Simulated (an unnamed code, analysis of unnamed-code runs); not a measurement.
# The vacancy V_Cl in SrClF (P4/nmm) at charge 0

One charge state (0) of a vacancy in SrClF (P4/nmm), run in a cell of 108 host atoms with 1 Cl taken out.

Method: plane-wave PAW DFT, LDA; relaxation and single points of a defect supercell, in the unnamed code.

## 1. The structure

The cell holds 107 atoms: 36 Sr, 35 Cl and 36 F. Its edges and angles: a = 12.054 Å, b = 12.054 Å, c = 13.596 Å, α = 90.0°, β = 90.0°, γ = 90.0°. It derives from SrClF (space group P4/nmm). Nearest the centre at fractional (0.500, 0.333, 0.322): Sr50 at 3.00 Å, Sr72 at 3.03 Å, Sr37 at 3.03 Å, Sr84 at 3.03 Å, Sr49 at 3.03 Å, F58 at 3.15 Å, F95 at 3.15 Å, F47 at 3.15 Å.

Screening for the image-charge correction: ε∞ = (3.08, 3.08, 3.02), ε0 = (7.75, 7.75, 7.61), computed on the host (DFPT, PBEsol, on the LDA cell), and a cell off the functional's own equilibrium shifts the ionic part.

The cell's shortest repeat is 12.1 Å.

The total moment is held at 1 μB.

## 2. Geometry, LDA

Random displacements of about 0.08 Å break the site symmetry at the start, so that the relaxation can reach a distorted minimum if there is one. Forces are taken at the zone centre alone. The electron count is odd, so at least one spin is unpaired; this run locks the moment at 1 μB.

Input file q0_M1.relax_smeared/input.yaml:

```yaml
crystal:
  lattice:
    - [4.01812889, 0.0, 0.0]
    - [0.0, 4.01812889, 0.0]
    - [0.0, 0.0, 6.79821378]
  atoms:
    - { symbol: Sr, position: [0.0, 0.5, 0.79805875] }
    - { symbol: Sr, position: [0.5, 0.0, 0.20194125] }
    - { symbol: Cl, position: [0.5, 0.0, 0.64389526] }
    - { symbol: Cl, position: [0.0, 0.5, 0.35610474] }
    - { symbol: F, position: [0.5, 0.5, 0.0] }
    - { symbol: F, position: [0.0, 0.0, 0.0] }
  supercell: [3, 3, 2]
  defects: [{ vacancy: 50 }]
basis:
  ecutwfc: 420
  xc_grid: 2
hamiltonian:
  xc: lda
kpoints:
  mp_grid: { grid: [1, 1, 1] }
magnetization:
  spin_polarized: true
  initial_magnetization: 1
  spin_locking: { lock_magnetization: hard }
scf:
  occupations: { method: fermi_dirac, width: 0.01 }
  max_iter: 60
output:
  forces: true
  charged_corrections: { epsilon: [3.08, 3.08, 3.02], static_epsilon: [7.75, 7.75, 7.61] }
relax:
  f_tol: 0.01
  max_steps: 80
  random_displacement: { amplitude: 0.08, seed: 8 }
checkpoint:
  write: "../q0_M1.relax_smeared.run"
  compress: false
  write_wavefunctions: true
  write_every: 100000
```

Started as:

```bash
> dft run input.yaml --threads 4 --pin off --max-ram 15073MiB --backend cpu --events-out ev --progress --plain --runs-dir out
```

Numbers of over 12 decimals in the logs are rounded to 6 here.

Log:

```text
[... repeated set-up lines and file paths are left out, and long positions are rounded to six places ...]
Engine: dft, aarch64-unknown-linux-gnu
Pseudopotentials: kind: paw
Pseudopotential: Sr, paw, valence charge 10, recommended cutoff 420 eV (normal), Sr.paw
Pseudopotential: Cl, paw, valence charge 7, recommended cutoff 420 eV (normal), Cl.paw
Pseudopotential: F, paw, valence charge 7, recommended cutoff 420 eV (normal), F.paw
Functional definition: SPW92
  exchange = slater_x
  correlation = pw_c
Crystal: 107 atoms, lattice volume = 1975.673 Å³
Basis set: ecut = 420 eV, 38661 PW (Γ), exchange–correlation on 162×162×192 points (8 copies of the dense FFT grid, shifted against one another)
Bands: 536, of which v1, the nominal top of the filled ones, is band 429 counted from 1 (428 counted from 0)
Symmetry: 1 space group operations
k-points: 1
Non-local potential: Sr, projectors of the file, l = 0: 3, l = 1: 2, l = 2: 2
Non-local potential: Cl, projectors of the file, l = 0: 2, l = 1: 2, l = 2: 2
Non-local potential: F, projectors of the file, l = 0: 2, l = 1: 2, l = 2: 1
PAW form: soft (Blöchl's): semilocal exchange-correlation on the pseudo side does not see the compensation charge
PAW frozen core: Sr, regenerated for the run's functional, and the local potential with it (the file was generated under x = pbe(κ = 0.804, μ = 0.219515), c = pbe(β = 0.066725))
PAW frozen core: Cl, regenerated for the run's functional, and the local potential with it (the file was generated under x = pbe(κ = 0.804, μ = 0.219515), c = pbe(β = 0.066725))
PAW frozen core: F, regenerated for the run's functional, and the local potential with it (the file was generated under x = pbe(κ = 0.804, μ = 0.219515), c = pbe(β = 0.066725))
PAW one-centre angular grid: Sr, 110 points (default); XC on 64 Gauss nodes
PAW one-centre angular grid: Cl, 110 points (default); XC on 64 Gauss nodes
PAW one-centre angular grid: F, 110 points (default); XC on 64 Gauss nodes
Initial density: superposition of atomic densities (chi_scale 0.1, normalization cell, long waves kept (reshape's long-wave potential 0.20 eV rms))
Starting moments: Σ|m| = 1 μB on 107 of 107 sites
Initial wavefunctions: pseudopotential atomic-orbital guess
Functional: x = slater, c = lda
SCF iter   1: F=—  HF=-189502.070061 eV  |F-HF|=—  |Δ(HF+E_count)|=         —  Δρ=8.31e-2 (↑8.31e-2 ↓8.27e-2)  dr2=5.47e2  dr2_m=3.00e-2  M=1.000 μB ∫|m|=1.043 μB  β_m=0.30  ethr=3.10e-3  ⟨swp⟩=8.0  Hψ=5742  notcnv=0  defer=180
preconditioner: auto → Resta (q_TF=auto, 2.374 Å⁻¹)  ε∞=3.7  [insulator: Δε(μ)=0.535 eV  Ē_g=14.236 eV  σ=0.010 eV  W_gap=1.00  n_scr=454 (ndim 8)  ℏωp=23.4 eV  f_vac=0.001  D(μ)=0.00/eV (n_scr^D=0)  ε∞_Penn≈3.7]
spin=Collinear: Resta preconditioning applied to the charge; magnetization (m = ρ↑ − ρ↓) channel mixes plain (no charge-response kernel on spin).
SCF iter   2: F=—  HF=-189388.842655 eV  |F-HF|=—  |Δ(HF+E_count)|=    1.13e2  Δρ=1.83e-2 (↑1.83e-2 ↓1.82e-2)  dr2=5.30e1  dr2_m=1.84e-2  M=1.000 μB ∫|m|=1.035 μB  β_m=0.34  ethr=3.10e-3  ⟨swp⟩=5.0  Hψ=2828  notcnv=0  defer=204
SCF iter   3: F=—  HF=-189375.421690 eV  |F-HF|=—  |Δ(HF+E_count)|=    1.34e1  Δρ=1.09e-2 (↑1.07e-2 ↓1.09e-2)  dr2=1.75e1  dr2_m=7.62e-3  M=1.000 μB ∫|m|=1.024 μB  β_m=0.58  ethr=3.10e-3  ⟨swp⟩=4.0  Hψ=2328  notcnv=0  defer=206
SCF iter   4: F=—  HF=-189368.138324 eV  |F-HF|=—  |Δ(HF+E_count)|=    7.28e0  Δρ=3.37e-3 (↑3.37e-3 ↓3.26e-3)  dr2=6.12e-1  dr2_m=3.09e-4  M=1.000 μB ∫|m|=1.125 μB  β_m=0.71  ethr=2.04e-3  ⟨swp⟩=4.0  Hψ=1747  notcnv=0  defer=206
SCF iter   5: F=—  HF=-189368.097928 eV  |F-HF|=—  |Δ(HF+E_count)|=   4.04e-2  Δρ=2.11e-3 (↑2.10e-3 ↓2.11e-3)  dr2=2.04e-1  dr2_m=1.61e-4  M=1.000 μB ∫|m|=1.023 μB  β_m=0.63  ethr=7.14e-5  ⟨swp⟩=3.5  Hψ=2035  notcnv=0  defer=206
SCF iter   6: F=—  HF=-189368.051018 eV  |F-HF|=—  |Δ(HF+E_count)|=   4.69e-2  Δρ=3.80e-4 (↑3.41e-4 ↓3.80e-4)  dr2=7.23e-3  dr2_m=6.97e-5  M=1.000 μB ∫|m|=1.019 μB  β_m=0.71  ethr=2.39e-5  ⟨swp⟩=3.5  Hψ=1666  notcnv=0  defer=206
SCF iter   7: F=—  HF=-189368.054605 eV  |F-HF|=—  |Δ(HF+E_count)|=   3.59e-3  Δρ=1.05e-4 (↑1.05e-4 ↓9.36e-5)  dr2=6.10e-4  dr2_m=3.58e-6  M=1.000 μB ∫|m|=1.017 μB  β_m=0.86  ethr=8.43e-7  ⟨swp⟩=3.5  Hψ=1598  notcnv=0  defer=206
SCF iter   8: F=—  HF=-189368.058820 eV  |F-HF|=—  |Δ(HF+E_count)|=   4.21e-3  Δρ=3.90e-5 (↑3.88e-5 ↓3.90e-5)  dr2=8.17e-5  dr2_m=1.18e-7  M=1.000 μB ∫|m|=1.016 μB  β_m=0.80  ethr=7.12e-8  ⟨swp⟩=3.0  Hψ=1799  notcnv=0  defer=206
SCF iter   9: F=—  HF=-189368.058813 eV  |F-HF|=—  |Δ(HF+E_count)|=   6.60e-6  Δρ=2.13e-5 (↑2.10e-5 ↓2.13e-5)  dr2=2.37e-5  dr2_m=3.15e-8  M=1.000 μB ∫|m|=1.016 μB  β_m=0.70  ethr=9.53e-9  ⟨swp⟩=2.0  Hψ=1651  notcnv=0  defer=206
SCF iter  10: F=-189368.058808 eV  HF=-189368.058808 eV  |F-HF|=1.07e-7  |Δ(HF+E_count)|=   4.79e-6  Δρ=3.20e-6 (↑3.10e-6 ↓3.20e-6)  dr2=1.19e-6  dr2_m=6.61e-9  M=1.000 μB ∫|m|=1.016 μB  ethr=2.92e-10  ⟨swp⟩=2.5  Hψ=3575  notcnv=0
SCF 1 converged in 10 iterations: F = -189368.058808 eV  dr2 = 1.19e-6
  greatest PAW one-centre occupation: 0.987 electrons in one spin orbital (limit 2), on the Sr atom at site 96 (counted from 0), in its partial waves of l = 0
relax step   1: F+E_penalty+E_count = -189368.05880834 eV  Δ(F+E_penalty+E_count) = +0.000e0 eV  max|allowed force component| = 8.299e-1 eV/Å  Δτ_max = 0.0000 Å  (10 SCF iters, dr2 threshold 2.50e-6 eV, accepted)
[... the SCF cycles and remarks between the steps are left out from here to the last step ...]
relax step   2: F+E_penalty+E_count = -189368.88616852 eV  Δ(F+E_penalty+E_count) = -8.274e-1 eV  max|allowed force component| = 9.900e-1 eV/Å  Δτ_max = 0.1950 Å  (7 SCF iters, dr2 threshold 4.30e-5 eV, accepted)
relax step   3: F+E_penalty+E_count = -189369.92906849 eV  Δ(F+E_penalty+E_count) = -1.043e0 eV  max|allowed force component| = 4.553e-2 eV/Å  Δτ_max = 0.1075 Å  (6 SCF iters, dr2 threshold 6.13e-5 eV, accepted)
relax step   4: F+E_penalty+E_count = -189369.92908061 eV  Δ(F+E_penalty+E_count) = -1.212e-5 eV  max|allowed force component| = 4.497e-2 eV/Å  Δτ_max = 0.0000 Å  (5 SCF iters, accepted)
relax step   5: F+E_penalty+E_count = -189369.93185044 eV  Δ(F+E_penalty+E_count) = -2.770e-3 eV  max|allowed force component| = 7.621e-3 eV/Å  Δτ_max = 0.0131 Å  (6 SCF iters, dr2 threshold 1.26e-7 eV, accepted)
iter 1 solved again at ethr=1.27e-11 eV; its pass at ethr=3.10e-3 eV (dr2=1.08e-7 eV) is discarded
SCF iter   1: F=—  HF=-189369.931850 eV  |F-HF|=—  |Δ(HF+E_count)|=         —  Δρ=1.28e-6 (↑1.25e-6 ↓1.28e-6)  dr2=1.09e-7  dr2_m=2.05e-10  M=1.000 μB ∫|m|=1.016 μB  β_m=0.30  ethr=1.27e-11  ⟨swp⟩=1.0  Hψ=2978  notcnv=0  defer=206
SCF iter   2: F=-189369.931850 eV  HF=-189369.931850 eV  |F-HF|=9.20e-9  |Δ(HF+E_count)|=   3.32e-9  Δρ=9.28e-7 (↑9.13e-7 ↓9.28e-7)  dr2=6.23e-8  dr2_m=1.17e-10  M=1.000 μB ∫|m|=1.016 μB  ethr=1.17e-11  ⟨swp⟩=2.0  Hψ=2065  notcnv=0
SCF 6 converged in 2 iterations: F = -189369.931850 eV  dr2 = 6.23e-8
relax step   6: F+E_penalty+E_count = -189369.93185045 eV  Δ(F+E_penalty+E_count) = -1.039e-8 eV  max|allowed force component| = 7.609e-3 eV/Å  Δτ_max = 0.0000 Å  (2 SCF iters, accepted)
NSCF: frozen V_eff on 1 k-points
the band table was solved once a step of the walk had ended and its energy, with any forces and stress, was formed, with the checks that follow a solve (4732 applications of the Hamiltonian). They found nothing against the state; [...]
SCF converged after 2 iterations
Magnetization: 1.0000 μB (429.0000 up, 428.0000 down)
Absolute magnetization: 1.0152 μB (∫|ρ↑−ρ↓|, with the PAW one-centre terms)
Spin contamination: 0.0006 ħ² per cell (⟨S²⟩ above its minimum at these occupations)
Per-site moments (μB) at R_I (Å): [(0.00020911, 1.003701), (0.00061826, 1.003232), (0.000220547, 1.238281), [... 104 left out ...]
Free energy (F): -189369.931850 eV
Harris-Foulkes:  -189369.931850 eV  (|F-HF|=9.20e-9)
Internal energy: -189369.931850 eV  (E = F + TS)
E sigma→0 (E₀):  -189369.931850 eV
Fermi energy:    9.988125 (↑ 10.099804, ↓ 7.699651) eV
--- Per-component energies (eV) ---
  E_band       = -4006.215570
  E_kinetic    = 21979.886921
  E_local      = -54317.973782  (includes V_loc(G=0)·N_el)
  E_nonlocal   = 11211.439114
  E_hartree    = 17426.054008
  E_xc         = -12767.957407
  E_vxc        = -13810.590771  (∫ρ·V_xc dr)
  E_paw        = -122136.492986  (= ΣΔE_a)
  E_vpaw       = -3921.166167  (= ΣTr[D̂ρ^β])
  E_aug_tail   = 0.076749  (compensation charges beyond the density's cutoff)
  E_ewald      = -50786.297617
  E_core_change = 21.333148  (= ΣΔE_core)
  E_smearing   = -0.000000  (= −TS)
  E_closure    = 0.000000  (closes the sum)
  Σ components = -189369.931850   (vs F -189369.931850, Δ=0.00e0)
--- Forces (eV/Å), atoms counted from 1 ---
  atom   1  Sr     0.00000591    -0.00109944     0.00192122
  atom   2  Sr    -0.00001347    -0.00086894    -0.00195530
  [... 34 atoms left out ...]
  atom  37  Sr    -0.00267445    -0.00233809     0.00221777
  [... 9 atoms left out ...]
  atom  47  F      0.00015708     0.00322530    -0.00715069
  [... 1 atom left out ...]
  atom  49  Sr    -0.00178852     0.00213907     0.00168836
  atom  50  Sr    -0.00046396     0.00045704    -0.00534975
  [... 7 atoms left out ...]
  atom  58  F      0.00027798    -0.00323993    -0.00613415
  atom  59  F      0.00350610    -0.00001395    -0.00760702
  [... 12 atoms left out ...]
  atom  72  Sr     0.00279306    -0.00196711     0.00191131
  [... 2 atoms left out ...]
  atom  75  Cl    -0.00383612     0.00345999     0.00311771
  [... 8 atoms left out ...]
  atom  84  Sr     0.00251543     0.00101183     0.00087337
  [... 10 atoms left out ...]
  atom  95  F     -0.00357182     0.00055218    -0.00615595
  [... 12 atoms left out ...]
  max |Σ_I F_I| component: 2.55e-4 eV/Å
--- Band table (eV) ---
  k-point 0 ↑: bands = ["-26.4797", "-26.4757", "-26.4468", "-26.4460", [... 528 left out ...] "13.9985", "14.0028", "14.0124", "14.0164"]
  k-point 0 ↓: bands = ["-26.4786", "-26.4729", "-26.4456", "-26.4456", [... 528 left out ...] "14.0014", "14.0067", "14.0223", "14.0280"]
--- Relaxed structure (6 steps of the walk, 6 accepted, 0 SCFs on fresh bases) ---
  F+E_penalty+E_count = -189369.93185045 eV   max|allowed force component| = 7.609e-3 eV/Å
  atoms:
    - { symbol: Sr, position: [-0.000665, 0.166758, 0.399213] }
    - { symbol: Sr, position: [0.165996, 8.029491290214498e-5, 0.101157] }
    [... 34 atoms left out ...]
    - { symbol: Sr, position: [0.332433, 0.166469, 0.398687] }
    [... 9 atoms left out ...]
    - { symbol: F, position: [0.499329, 0.167279, 0.498713] }
    [... 1 atom left out ...]
    - { symbol: Sr, position: [0.332431, 0.500255, 0.398670] }
    - { symbol: Sr, position: [0.499328, 0.333375, 0.102478] }
    [... 7 atoms left out ...]
    - { symbol: F, position: [0.499322, 0.499456, 0.498682] }
    - { symbol: F, position: [0.333235, 0.333365, 0.498722] }
    [... 12 atoms left out ...]
    - { symbol: Sr, position: [0.666221, 0.166469, 0.398671] }
    [... 2 atoms left out ...]
    - { symbol: Cl, position: [0.664786, 0.167936, 0.179256] }
    [... 8 atoms left out ...]
    - { symbol: Sr, position: [0.666227, 0.500292, 0.398682] }
    [... 10 atoms left out ...]
    - { symbol: F, position: [0.665427, 0.333366, 0.498676] }
    [... 12 atoms left out ...]
```

Elapsed: 5.1 min, on 4 threads of Arm Neoverse V1, shared host; peak memory 5.4 GiB; 20 min of CPU time.

Step by step:

```tsv
step	energy less that of the first step (eV)	largest force component (eV/Å)
1	0.0000	0.8299
2	-0.8274	0.9900
3	-1.8703	0.0455
4	-1.8703	0.0450
5	-1.8730	0.0076
6	-1.8730	0.0076
```

The atoms that moved most (Å, from the sites as typed, ahead of the random displacement, the mean shift of all atoms taken out):

```tsv
atom	dx	dy	dz	length
Cl51	0.015	-0.015	0.014	0.026
Cl87	-0.015	-0.015	0.014	0.025
Cl40	0.015	0.015	0.014	0.025
Cl75	-0.015	0.015	0.014	0.025
F58	0.000	-0.007	-0.020	0.021
F95	-0.007	0.000	-0.020	0.021
F47	0.000	0.007	-0.020	0.021
F59	0.007	0.000	-0.020	0.021
```

The largest force component ends at 0.0076 eV/Å, within the tolerance of 0.01 eV/Å. The energy fell by 1.87 eV, counted from the randomly displaced start.

The atoms nearest to the centre after the run:

```tsv
atom	distance (Å)
Sr50	2.984
Sr72	3.025
Sr84	3.026
Sr37	3.036
Sr49	3.036
F95	3.123
F47	3.128
F58	3.128
F59	3.133
```

(Continued in part 2 of 2.)

[Logs are printed without paths, hosts, clocks, repeated set-up lines and the standing remarks that a program may print on its own settings, such as how far it seeks lower states.]

[Hosts, paths, dates, database ids (printed as entryN), source tags and the programs' standing remarks are cut or masked in the printed files.]

[A defect's name tells the site on which it was built; relaxed atoms can leave that site.]

[For some hosts the program warned that the k-mesh of the response run may be too coarse for force constants and the static dielectric constant; such warnings are not shown here.]
